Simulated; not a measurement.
# Se_F-Ge_Y (+1) in a 64-atom cell of YF3 (Pnma), part 3 of 3

One charge state (+1) of a complex in YF3 (Pnma), run in a cell of 64 host atoms with 1 F and 1 Y taken out and 1 Se and 1 Ge put in.

Plane-wave PAW DFT, PBEsol; relaxation and single points of a defect supercell at fixed charge in a uniform background.

So far. Step 3 (Single point): Under PBEsol at the first k-point of a 2×2×2 shifted mesh, the highest filled state is spin up, spread over 2 of 64 atoms, and the lowest empty one, 1.08 eV above it, is spin down, spread over 2 of 64 atoms.

**4. A variation**

Level of this step: plane-wave PAW DFT, PBEsol; relaxation of a defect supercell at fixed charge, one choice changed.

The first relaxation is repeated from another random start, with a change in its input.

qp1_M1.try1/input.yaml reads:

```yaml
crystal:
  lattice:
    - [6.33103601, 6.83936156, 0.0]
    - [-6.33103601, 6.83936156, 0.0]
    - [0.0, 0.0, 8.73806166]
  atoms:
    - { symbol: "Y", position: [0.19045052, 0.55954948, 0.46932742] }
    - { symbol: "Y", position: [0.69045052, 0.05954948, 0.46932742] }
    - { symbol: "Y", position: [0.05954948, 0.19045052, 0.21932742] }
    - { symbol: "Y", position: [0.55954948, 0.69045052, 0.21932742] }
    - { symbol: "Y", position: [0.44045052, 0.30954948, 0.28067258] }
    - { symbol: "Y", position: [0.94045052, 0.80954948, 0.28067258] }
    - { symbol: "Y", position: [0.30954948, 0.94045052, 0.03067258] }
    - { symbol: "Y", position: [0.80954948, 0.44045052, 0.03067258] }
    - { symbol: F, position: [0.30095837, 0.13589914, 0.1890046] }
    - { symbol: F, position: [0.80095837, 0.63589914, 0.1890046] }
    - { symbol: F, position: [0.44904163, 0.11410086, 0.4390046] }
    - { symbol: F, position: [0.94904163, 0.61410086, 0.4390046] }
    - { symbol: F, position: [0.36410086, 0.69904163, 0.0609954] }
    - { symbol: F, position: [0.86410086, 0.19904163, 0.0609954] }
    - { symbol: F, position: [0.38589914, 0.55095837, 0.3109954] }
    - { symbol: F, position: [0.88589914, 0.05095837, 0.3109954] }
    - { symbol: F, position: [0.38655222, 0.86344778, 0.29472565] }
    - { symbol: F, position: [0.88655222, 0.36344778, 0.29472565] }
    - { symbol: F, position: [0.36344778, 0.38655222, 0.04472565] }
    - { symbol: F, position: [0.86344778, 0.88655222, 0.04472565] }
    - { symbol: F, position: [0.13655222, 0.11344778, 0.45527435] }
    - { symbol: F, position: [0.63655222, 0.61344778, 0.45527435] }
    - { symbol: F, position: [0.11344778, 0.63655222, 0.20527435] }
    - { symbol: F, position: [0.61344778, 0.13655222, 0.20527435] }
    - { symbol: F, position: [0.11410086, 0.94904163, 0.1890046] }
    - { symbol: F, position: [0.61410086, 0.44904163, 0.1890046] }
    - { symbol: F, position: [0.13589914, 0.80095837, 0.4390046] }
    - { symbol: F, position: [0.63589914, 0.30095837, 0.4390046] }
    - { symbol: F, position: [0.05095837, 0.38589914, 0.0609954] }
    - { symbol: F, position: [0.55095837, 0.88589914, 0.0609954] }
    - { symbol: F, position: [0.19904163, 0.36410086, 0.3109954] }
    - { symbol: F, position: [0.69904163, 0.86410086, 0.3109954] }
    - { symbol: "Y", position: [0.19045052, 0.55954948, 0.96932742] }
    - { symbol: "Y", position: [0.69045052, 0.05954948, 0.96932742] }
    - { symbol: "Y", position: [0.05954948, 0.19045052, 0.71932742] }
    - { symbol: "Y", position: [0.55954948, 0.69045052, 0.71932742] }
    - { symbol: Ge, position: [0.44045052, 0.30954948, 0.78067258] }
    - { symbol: "Y", position: [0.94045052, 0.80954948, 0.78067258] }
    - { symbol: "Y", position: [0.30954948, 0.94045052, 0.53067258] }
    - { symbol: "Y", position: [0.80954948, 0.44045052, 0.53067258] }
    - { symbol: F, position: [0.30095837, 0.13589914, 0.6890046] }
    - { symbol: F, position: [0.80095837, 0.63589914, 0.6890046] }
    - { symbol: F, position: [0.44904163, 0.11410086, 0.9390046] }
    - { symbol: F, position: [0.94904163, 0.61410086, 0.9390046] }
    - { symbol: F, position: [0.36410086, 0.69904163, 0.5609954] }
    - { symbol: F, position: [0.86410086, 0.19904163, 0.5609954] }
    - { symbol: F, position: [0.38589914, 0.55095837, 0.8109954] }
    - { symbol: F, position: [0.88589914, 0.05095837, 0.8109954] }
    - { symbol: F, position: [0.38655222, 0.86344778, 0.79472565] }
    - { symbol: F, position: [0.88655222, 0.36344778, 0.79472565] }
    - { symbol: Se, position: [0.36344778, 0.38655222, 0.54472565] }
    - { symbol: F, position: [0.86344778, 0.88655222, 0.54472565] }
    - { symbol: F, position: [0.13655222, 0.11344778, 0.95527435] }
    - { symbol: F, position: [0.63655222, 0.61344778, 0.95527435] }
    - { symbol: F, position: [0.11344778, 0.63655222, 0.70527435] }
    - { symbol: F, position: [0.61344778, 0.13655222, 0.70527435] }
    - { symbol: F, position: [0.11410086, 0.94904163, 0.6890046] }
    - { symbol: F, position: [0.61410086, 0.44904163, 0.6890046] }
    - { symbol: F, position: [0.13589914, 0.80095837, 0.9390046] }
    - { symbol: F, position: [0.63589914, 0.30095837, 0.9390046] }
    - { symbol: F, position: [0.05095837, 0.38589914, 0.5609954] }
    - { symbol: F, position: [0.55095837, 0.88589914, 0.5609954] }
    - { symbol: F, position: [0.19904163, 0.36410086, 0.8109954] }
    - { symbol: F, position: [0.69904163, 0.86410086, 0.8109954] }
  host:
    repeats: [1, 1, 2]
    atoms:
      - { symbol: "Y", position: [0.19045052, 0.55954948, 0.93865484] }
      - { symbol: "Y", position: [0.69045052, 0.05954948, 0.93865484] }
      # ... 30 more atoms of the perfect host
total_charge: 1
basis:
  ecutwfc: 420
  xc_grid: 2
hamiltonian:
  xc: pbesol
kpoints:
  mp_grid: { grid: [1, 1, 1] }
magnetization:
  spin_polarized: true
  initial_magnetization: 3
  spin_locking: { lock_magnetization: hard }
scf:
  occupations: { method: fixed }
  max_iter: 80
output:
  forces: true
  charged_corrections:
    epsilon: [2.82, 2.74, 2.68]
    static_epsilon: [10.04, 9.91, 15.72]
    defect_position: [0.402248, 0.347752, 0.66232]
relax:
  f_tol: 0.02
  max_steps: 40
  random_displacement: { seed: 5287 }
```

Run with:

```sh
$ dft run input.yaml --threads 4 --pin off --max-ram 6594MiB --backend cpu --events-out ev --progress --plain --runs-dir out
```

Numbers of over 12 decimals in the logs are rounded to 6 here.

Output:

```text
[...]
Crystal: 64 atoms, lattice volume = 756.720 Å³
Basis set: ecut = 420 eV, 14795 PW (Γ), exchange–correlation on 128×128×120 points (8 copies of the dense FFT grid, shifted against one another)
Bands: 327, of which v1, the nominal top of the filled ones, is band 262 counted from 1 (261 counted from 0)
Symmetry: 1 space group operations
k-points: 1
[...]
Starting moments: Σ|m| = 3 μB on 64 of 64 sites
[...]
SCF iter   1: F=—  HF=-104383.074928 eV  |F-HF|=—  |Δ(HF+E_count)|=         —  Δρ=6.59e-2 (↑5.82e-2 ↓6.59e-2)  dr2=1.47e2  dr2_m=1.00e0  M=3.000 μB ∫|m|=3.170 μB  β_m=0.30  ethr=3.10e-3  ⟨swp⟩=5.0  Hψ=2212  notcnv=0  defer=124
[...]
SCF iter  11: F=-104346.713310 eV  HF=-104346.713307 eV  |F-HF|=2.74e-6  |Δ(HF+E_count)|=   1.14e-5  Δρ=1.62e-5 (↑1.39e-5 ↓1.62e-5)  dr2=5.58e-6  dr2_m=2.00e-7  M=3.000 μB ∫|m|=3.195 μB  ethr=1.91e-9  ⟨swp⟩=3.5  Hψ=1711  notcnv=0
SCF 1 converged in 11 iterations: F = -104346.713310 eV  dr2 = 5.58e-6
[...]
relax step   1: F+E_penalty+E_count = -104346.71331020 eV  Δ(F+E_penalty+E_count) = +0.000e0 eV  max|allowed force component| = 1.035e1 eV/Å  Δτ_max = 0.0000 Å  (11 SCF iters, dr2 threshold 1.00e-5 eV, accepted)
[...]
relax step   2: F+E_penalty+E_count = -104350.38858088 eV  Δ(F+E_penalty+E_count) = -3.675e0 eV  max|allowed force component| = 2.756e0 eV/Å  Δτ_max = 0.1949 Å  (7 SCF iters, dr2 threshold 1.00e-4 eV, accepted)
[...]
relax step   5: F+E_penalty+E_count = -104352.20754352 eV  Δ(F+E_penalty+E_count) = -8.039e-2 eV  max|allowed force component| = 3.634e-1 eV/Å  Δτ_max = 0.0805 Å  (5 SCF iters, dr2 threshold 1.00e-4 eV, accepted)
[...]
relax step  10: F+E_penalty+E_count = -104352.25803759 eV  Δ(F+E_penalty+E_count) = +1.247e-3 eV  max|allowed force component| = 1.540e-1 eV/Å  Δτ_max = 0.1107 Å  (7 SCF iters, dr2 threshold 2.06e-6 eV, rejected (line search))
[...]
relax step  14: F+E_penalty+E_count = -104352.26560354 eV  Δ(F+E_penalty+E_count) = -1.424e-3 eV  max|allowed force component| = 1.778e-2 eV/Å  Δτ_max = 0.0317 Å  (8 SCF iters, accepted)
NSCF: frozen V_eff on 1 k-points
[...]
SCF converged after 8 iterations
[...]
Magnetization: 3.0000 μB (263.0000 up, 260.0000 down)
Absolute magnetization: 3.0747 μB (∫|ρ↑−ρ↓|, with the PAW one-centre terms)
[...]
Per-site moments (μB) at R_I (Å): [(0.015208, 0.909861), (0.000698667, 0.930047), (0.000373901, 0.935880), [... 61 left out ...]
Free energy (F): -104352.265604 eV
[...]
Internal energy: -104352.265604 eV  (E = F + TS)
E sigma→0 (E₀):  -104352.265604 eV
Fermi energy:    8.635776 (↑ 8.720736, ↓ 6.204599) eV
[...]
--- Forces (eV/Å), atoms counted from 1 ---
  atom   1  Y      0.00469845    -0.00016500     0.00686337
  atom   2  Y      0.00237430    -0.00209580     0.00181056
  [... 8 atoms left out ...]
  atom  11  F     -0.00016215     0.00064648     0.00028099
  [... 16 atoms left out ...]
  atom  28  F      0.00202304     0.00167818     0.00002248
  [... 8 atoms left out ...]
  atom  37  Ge    -0.00760436    -0.00330906    -0.01777609
  [... 3 atoms left out ...]
  atom  41  F      0.00456695    -0.00090209    -0.00009429
  [... 5 atoms left out ...]
  atom  47  F     -0.00113859    -0.00014365     0.00140232
  [... 3 atoms left out ...]
  atom  51  Se     0.00073040     0.00371712     0.00751698
  [... 4 atoms left out ...]
  atom  56  F      0.00020922    -0.00171342    -0.00011332
  [... 1 atom left out ...]
  atom  58  F      0.00446551     0.00177552     0.00147634
  [... 4 atoms left out ...]
  atom  63  F     -0.00277744     0.00101518     0.00057340
  [... 1 atom left out ...]
  max |Σ_I F_I| component: 3.93e-5 eV/Å
[...]
--- Band table (eV) ---
[...]
--- Relaxed structure (14 steps of the walk, 11 accepted, 0 SCFs on fresh bases) ---
  F+E_penalty+E_count = -104352.26560354 eV   max|allowed force component| = 1.778e-2 eV/Å
  atoms:
    - { symbol: Y, position: [0.175569, 0.574598, 0.446774] }
    - { symbol: Y, position: [0.689373, 0.061000, 0.468133] }
[...]
- { symbol: F, position: [0.445500, 0.122514, 0.439825] }
[...]
- { symbol: F, position: [0.630754, 0.304950, 0.437541] }
[...]
- { symbol: Ge, position: [0.455071, 0.255718, 0.820957] }
[...]
- { symbol: F, position: [0.307723, 0.129611, 0.702170] }
    [... 5 atoms left out ...]
    - { symbol: F, position: [0.382930, 0.566106, 0.804849] }
    [... 3 atoms left out ...]
    - { symbol: Se, position: [0.400261, 0.396860, 0.590357] }
    [... 4 atoms left out ...]
    - { symbol: F, position: [0.604289, 0.130835, 0.720445] }
    [... 1 atom left out ...]
    - { symbol: F, position: [0.626790, 0.455705, 0.693617] }
    [... 4 atoms left out ...]
    - { symbol: F, position: [0.188430, 0.366599, 0.803682] }
    [... 1 atom left out ...]
```

Elapsed: 2 min, on 4 threads of Arm Neoverse V2, shared host; peak memory 1.7 GiB; 7.8 min of CPU time.

The change under test: higher spin. Keys that steer the run, such as step limits, occupations and the start, can differ too, as the input shows.

The steps of the relaxation:

```
step  energy less that of the first step (eV)  largest force component (eV/Å)
   1                                   0.0000                         10.3498
   2                                  -3.6753                          2.7555
   3                                  -5.0315                          1.1030
   4                                  -5.4138                          0.8355
   5                                  -5.4942                          0.3634
   6                                  -5.4992                          0.3240
   7                                  -5.5242                          0.2440
   8                                  -5.5372                          0.0891
   9                                  -5.5460                          0.1245
  10                                  -5.5447                          0.1540
  11                                  -5.4034                          0.6564
  12                                  -5.5509                          0.0265
  13                                  -5.5469                          0.0986
  14                                  -5.5523                          0.0178
```

Relaxation steps 10, 11, 13 were tried and not accepted.

The atoms that moved most (Å, from the sites as typed, ahead of the random displacement, the mean shift of all atoms taken out):

```
atom      dx      dy      dz  length
Ge37   0.426  -0.268   0.355   0.616
Se51   0.160   0.322   0.402   0.539
  Y1  -0.197   0.001  -0.194   0.276
  Y5   0.070  -0.014  -0.212   0.224
 F43   0.120  -0.053   0.168   0.213
 Y34   0.166   0.010   0.096   0.192
 F56  -0.029  -0.102   0.136   0.172
 F47  -0.122   0.083  -0.050   0.156
```

With the change (higher spin) the relaxation ends 1.284 eV above the first.

From the caveats of place-levels on the PBEsol run of this state at a 2×2×2 shifted mesh, each cut to its opening words:

- charge +1 (1 μB): how wide its charge is, is not read beside other atoms or cores, and a band state would take no correction
- charge +1 (1 μB): its alignment with the host at atomic sites is doubtful: the mean over the far sites moves by +0.0830 eV from their farther parts to their nearer, more than [...]
- charge +1 (1 μB): its displacements don't fall off away from the defect: farther atoms stand 0.067 Å off the host's places

The relaxation ends 87 meV an atom lower than the displaced start, with a largest force component of 0.018 eV/Å.

**5. Outcome**

```
charge                                                                 : +1
total moment                                                           : 1.00 μB, locked in the input
energy gained in the first finished relaxation of this state as set up : 6.40 eV, from the randomly displaced start
largest displacement from the ideal sites                              : 0.65 Å
atoms nearest to the centre                                            : Se 0.64, Ge 1.65, F 2.36, F 2.36, F 2.39, F 2.39 Å
correction by place-levels, image charge and alignment (PBEsol)        : 0.28 eV
highest filled state at the first k-point                              : spin up, spread over 2 of 64 atoms
lowest empty state at the first k-point                                : 1.08 eV above it, spin down, spread over 2 of 64 atoms
largest moment in an atom's sphere                                     : 0.41 μB on Se51
largest contact hyperfine coupling                                     : 343 MHz (19F, F58)
```

**Reading.** At charge +1 the cell relaxes by 6.40 eV from its start (a figure that depends in part on that start) in its first finished relaxation; after the last one (PBEsol) atoms stand up to 0.65 Å from the ideal sites; at the first k-point the highest filled state is spread over 2 of 64 atoms and the lowest empty one lies 1.08 eV above it. place-levels (PBEsol) holds charge +1 at 1 μB, and puts (+1/0) at 3.03 eV above the valence top, with a gap of 7.89 eV. The energy fell by 6.400 eV from the randomly displaced start; against the sites as typed, Ge37 ends farthest off, by 0.65 Å, once the mean shift is taken out. With the change (higher spin) the relaxation ends 1.284 eV above the first. What this leaves open: the images are only 8.7 Å apart; PBEsol makes the gap too small and tends to spread out bound carriers.

[Logs are printed without paths, hosts, clocks, repeated set-up lines and the standing remarks that a program may print on its own settings, such as how far it seeks lower states.]

[Hosts, paths, dates, database ids (printed as entryN), source tags and the programs' standing remarks are cut or masked in the printed files.]

[A defect's name tells the site on which it was built; relaxed atoms can leave that site.]

[For some hosts the program warned that the k-mesh of the response run may be too coarse for force constants and the static dielectric constant; such warnings are not shown here.]
